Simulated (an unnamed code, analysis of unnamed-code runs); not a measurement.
# W_Na in Na2WO4 (Fd-3m), charge +4, part 2 of 2

Wanted: the geometry of W_Na at charge +4 in Na2WO4 (Fd-3m), and the states that it brings. We take a cell of 56 host atoms with 1 Na taken out and 1 W put in.

unnamed code; plane-wave PAW DFT, PBEsol; relaxation and single points of a defect supercell at fixed charge in a uniform background.

So far: The starting structure; Relaxation, PBEsol.

**3. Levels and charges at this geometry**

Level of this step: plane-wave PAW DFT, PBEsol; single point of a charged defect supercell on the structure relaxed with PBEsol; PAW set soft_1 (unnamed code).

This run also reports how far each state near the gap is spread, and the spin density at the nuclei.

The input, qp4_M1.point/input.yaml:

```yaml
crystal:
  checkpoint: "../qp4_M1.relax_smeared.run"
  host: checkpoint
total_charge: 4
basis:
  ecutwfc: 420
  xc_grid: 2
hamiltonian:
  xc: pbesol
  pseudopotentials: { kind: paw, paw: { folder: soft_1 }, xc_functional: pbe }
kpoints:
  mp_grid: { grid: [1, 1, 1] }
magnetization:
  spin_polarized: true
  initial_magnetization: 1
  spin_locking: { lock_magnetization: hard }
scf:
  occupations: { method: fermi_dirac, width: 0.01 }
  max_iter: 60
output:
  forces: true
  eigenvalues: true
  charged_corrections:
    epsilon: 2.86
    static_epsilon: 6.1
    defect_position: [0.875, 0.375, 0.625]
  eigenstates: { localisation: true }
  populations: true
  efg: {}
checkpoint:
  read: "../qp4_M1.relax_smeared.run"
  write: "../qp4_M1.point.run"
  compress: false
  write_wavefunctions: false
  write_every: 100000
```

The run is started by

```console
dft run input.yaml --threads 4 --pin off --max-ram 11304MiB --backend cpu --events-out ev --progress --plain --runs-dir out
```

Numbers of over 12 decimals in the logs are rounded to 6 here.

The program printed:

```text
[...]
crystal.checkpoint: the structure is that of <dir>, a `relax` run, at its step 7: its result, under pbesol at a charge of 4 e; 56 atoms read, 0 with a starting moment; crystal.structure_sha256 for this input is
W: output.efg is read without spin–orbit coupling, which moves field gradients at and beside such atoms by some per cent and up to a factor of two; PAW files take it under magnetization.noncollinear and magnetization.spin_orbit
[...]
Crystal: 56 atoms, lattice volume = 755.765 Å³
Basis set: ecut = 420 eV, 14771 PW (Γ), exchange–correlation on 128×128×128 points (8 copies of the dense FFT grid, shifted against one another)
Bands: 281, of which v1, the nominal top of the filled ones, is band 225 counted from 1 (224 counted from 0)
Symmetry: 1 space group operations
[...]
k-points: 1
[...]
Stability of the state it starts from, as read at its close in the collinear treatment: not read negative (Ritz values of 1 − χ₀K, real part plus size of imaginary part, from 1.1 to 1.3, by its mixing steps under no symmetry); [...]
Starting moments: Σ|m| = 1 μB on 56 of 56 sites; this step starts from the density that it was given
[...]
SCF iter   1: F=—  HF=-132469.081912 eV  |F-HF|=—  |Δ(HF+E_count)|=         —  Δρ=7.98e-7 (↑7.98e-7 ↓7.69e-7)  dr2=2.59e-8  dr2_m=2.23e-11  M=1.000 μB ∫|m|=1.078 μB  β_m=0.30  ethr=1.82e-11  ⟨swp⟩=3.0  Hψ=886  notcnv=0
[...]
SCF iter   2: F=-132469.081912 eV  HF=-132469.081912 eV  |F-HF|=2.04e-10  |Δ(HF+E_count)|=   3.11e-9  Δρ=2.78e-7 (↑2.78e-7 ↓2.68e-7)  dr2=3.64e-9  dr2_m=3.15e-12  M=1.000 μB ∫|m|=1.078 μB  ethr=5.78e-12  ⟨swp⟩=2.0  Hψ=1019  notcnv=0
SCF 1 converged in 2 iterations: F = -132469.081912 eV  dr2 = 3.64e-9
[...]
SCF converged after 2 iterations
[...]
Magnetization: 1.0000 μB (225.0000 up, 224.0000 down)
Absolute magnetization: 1.0846 μB (∫|ρ↑−ρ↓|, with the PAW one-centre terms)
[...]
Per-site moments (μB) at R_I (Å): [(0.000132411, 0.943104), (5.3166683528432225e-5, 0.965019), (0.000132139, 0.943068), [... 53 left out ...]
Free energy (F): -132469.081912 eV
[...]
Internal energy: -132469.081912 eV  (E = F + TS)
E sigma→0 (E₀):  -132469.081912 eV
Fermi energy:    7.060817 (↑ 7.060817, ↓ 6.222591) eV
[...]
--- Forces (eV/Å), atoms counted from 1 ---
  atom   1  Na     0.00146903    -0.00029817    -0.00071198
  atom   2  Na     0.00061084     0.00018965    -0.00026654
  [... 5 atoms left out ...]
  atom   8  Na    -0.00042588     0.00129663    -0.00145202
  [... 2 atoms left out ...]
  atom  11  W      0.00020909     0.00140270    -0.00109496
  [... 2 atoms left out ...]
  atom  14  Na     0.00212378     0.00125727     0.00025654
  [... 13 atoms left out ...]
  atom  28  O      0.00047816    -0.00627831     0.00067486
  atom  29  O     -0.00629163     0.00062495    -0.00059707
  [... 9 atoms left out ...]
  atom  39  O      0.00105444    -0.00043150     0.00574704
  [... 3 atoms left out ...]
  atom  43  O     -0.00069788     0.00498884     0.00052309
  [... 3 atoms left out ...]
  atom  47  O      0.00615093    -0.00062004     0.00202147
  [... 7 atoms left out ...]
  atom  55  O     -0.00214920    -0.00060167    -0.00702209
  [... 1 atom left out ...]
  max |Σ_I F_I| component: 6.47e-5 eV/Å
--- PAW observables at the nuclei: V_zz in 10²¹ V/m², potentials from the cell's mean, atoms counted from 1 ---
  atom   1  Na V_zz =    +0.814365   η = 0.9649   by run symmetry: allowed
            electrostatic potential = -980.273992 V   contact ρ = 5894.829039 e/Å³   contact ρ_s (e/Å³): all electrons +0.010726, valence +0.010308
  [... 12 lines on atoms farther from the defect left out ...]
  atom   8  Na V_zz =    +0.814137   η = 0.9629   by run symmetry: allowed
[...]
atom  11  W  V_zz =    -9.397567   η = 0.0041   by run symmetry: allowed
[...]
atom  14  Na V_zz =    +0.813737   η = 0.9671   by run symmetry: allowed
[...]
atom  28  O  V_zz =    +4.941825   η = 0.0848   by run symmetry: allowed
[...]
atom  29  O  V_zz =    +4.940578   η = 0.0853   by run symmetry: allowed
[...]
atom  39  O  V_zz =    +4.941388   η = 0.0847   by run symmetry: allowed
[...]
atom  43  O  V_zz =    +4.940787   η = 0.0856   by run symmetry: allowed
[...]
atom  47  O  V_zz =    +4.940587   η = 0.0858   by run symmetry: allowed
[...]
atom  55  O  V_zz =    +4.938943   η = 0.0854   by run symmetry: allowed
[...]
--- Charged-cell corrections in eV (Makov–Payne, q = +4.000 e, ε = 2.860 of the electrons, 6.100 with the ions) ---
[...]
E_corr1          = +12.546377  (monopole, q²α_M/2εL)
  F Makov-Payne    = n/a  (the rows are of the electrons' constant alone; dft place-levels tells what screens the charge)
[...]
--- Band table (eV) ---
[...]
--- Löwdin populations: 56 sites ---
  site symbol       q [e]    m [muB]
     0     Na      8.2512     0.0014
     1     Na      8.2562     0.0003
  [... 5 atoms left out ...]
     7     Na      8.2513     0.0014
  [... 2 atoms left out ...]
    10      W     12.2830     0.7719
  [... 2 atoms left out ...]
    13     Na      8.2512     0.0014
  [... 13 atoms left out ...]
    27      O      6.6777     0.0099
    28      O      6.6776     0.0100
  [... 9 atoms left out ...]
    38      O      6.6777     0.0099
  [... 3 atoms left out ...]
    42      O      6.6776     0.0100
  [... 3 atoms left out ...]
    46      O      6.6776     0.0100
  [... 7 atoms left out ...]
    54      O      6.6775     0.0100
  [... 1 atom left out ...]
  spilling = 0.004458 (of n_electrons = 449.000000)
```

It took 15 s on 4 threads of Arm Neoverse V1, shared host; peak memory 1.4 GiB.

States next to the filling edge at the first k-point, on the run's own zero (eigenstates.tsv). The participation number counts the atoms that a state is spread over, of 56; bands count from 0.

```
spin  band  energy (eV)  occupation  participation  largest share on  share
down   218        4.807        1.00            7.0               O30   0.15
down   219        4.840        1.00            8.9               O30   0.16
down   220        4.840        1.00            8.9               O26   0.17
down   221        4.877        1.00            8.1               O34   0.17
down   222        4.878        1.00            8.1               O54   0.17
down   223        4.966        1.00            7.0               O26   0.15
down   224        7.486        0.00            3.8               W11   0.49
down   225        7.486        0.00            3.8               W11   0.49
down   226        7.811        0.00            3.5               W11   0.52
down   227        9.107        0.00           13.0               W20   0.13
down   228        9.107        0.00           13.0               W17   0.16
  up   219        4.840        1.00            8.9               O30   0.16
  up   220        4.840        1.00            8.9               O26   0.17
  up   221        4.877        1.00            8.1               O34   0.17
  up   222        4.877        1.00            8.1               O54   0.17
  up   223        4.966        1.00            7.0               O26   0.15
  up   224        6.875        1.00            3.2               W11   0.54
  up   225        7.253        0.00            3.7               W11   0.50
  up   226        7.253        0.00            3.7               W11   0.50
  up   227        9.055        0.00           13.0               W20   0.13
  up   228        9.055        0.00           13.1               W17   0.15
  up   229        9.222        0.00           25.4               W17   0.07
```

Under PBEsol at the zone centre alone, the highest filled state is spin up, spread over 3 of 56 atoms, and the lowest empty one, 0.38 eV above it, is spin up, spread over 4 of 56 atoms.

Löwdin populations of the atoms near the centre, and their excess over far atoms of the same element, which can also hold differences between inequivalent host sites (the log counts sites from 0):

```
atom  distance from the centre (Å)  electrons  excess
 W11                          0.00     12.283   0.075
 O29                          1.98      6.678   0.012
 O43                          1.98      6.678   0.012
 O39                          1.98      6.678   0.012
 O55                          1.99      6.678   0.012
 O28                          1.99      6.678   0.012
 O47                          1.99      6.678   0.012
 Na1                          3.38      8.251  -0.001
```

The largest moments in the atoms' spheres: W11 0.40, O43 0.01, O47 0.01, O29 0.01, O55 0.01, O28 0.01 μB.

Isotropic hyperfine couplings from the contact spin densities (Fermi contact term with core polarisation, no dipolar part), the largest:

```
atom  isotope  distance from the centre (Å)  contact spin density (e/Å³)  A (MHz)
 W11     183W                          0.00                        -1.73    -48.4
 W17     183W                          3.61                        0.510     14.3
 W20     183W                          3.61                        0.510     14.2
 W19     183W                          3.61                        0.509     14.2
 W24     183W                          3.61                        0.509     14.2
 W21     183W                          3.61                        0.508     14.2
 W22     183W                          3.61                        0.508     14.2
 O29      17O                          1.98                       0.0432     -3.9
 O28      17O                          1.99                       0.0431     -3.9
 O39      17O                          1.98                       0.0431     -3.9
```

**4. Summary of results**

```yaml
charge: +4
total_moment: 1.00 μB, locked in the input
energy_gained_in_the_first_finished_relaxation_of_this_state_as_set_up: 10.31 eV, from the randomly displaced start
largest_displacement_from_the_ideal_sites: 0.40 Å
neighbours_of_w11: O 1.99, O 1.99, O 1.99, O 1.99, O 1.99, O 1.99 Å
move_of_w11_off_its_site: 0.00 Å
highest_filled_state_at_the_first_k_point: spin up, spread over 3 of 56 atoms
lowest_empty_state_at_the_first_k_point: 0.38 eV above it, spin up, spread over 4 of 56 atoms
largest_contact_hyperfine_coupling: -48 MHz (183W, W11)
```

In words: At charge +4 the cell relaxes by 10.31 eV from its start (a figure that depends in part on that start) in its first finished relaxation; after the last one (PBEsol) atoms stand up to 0.40 Å from the ideal sites; at the first k-point the highest filled state is spread over 3 of 56 atoms and the lowest empty one lies 0.38 eV above it. The energy fell by 10.311 eV from the randomly displaced start; against the sites as typed, O39 ends farthest off, by 0.40 Å, once the mean shift is taken out. Keep in mind: sampling at the zone centre alone can move energies of charged and open-shell states by tenths of an eV or more in cells of this size; PBEsol makes the gap too small and tends to spread out bound carriers; spin–orbit coupling, which can matter with heavy atoms, is left out.

[Logs are printed without paths, hosts, clocks, repeated set-up lines and the standing remarks that a program may print on its own settings, such as how far it seeks lower states.]

[Hosts, paths, dates, database ids (printed as entryN), source tags and the programs' standing remarks are cut or masked in the printed files.]

[A defect's name tells the site on which it was built; relaxed atoms can leave that site.]

[For some hosts the program warned that the k-mesh of the response run may be too coarse for force constants and the static dielectric constant; such warnings are not shown here.]
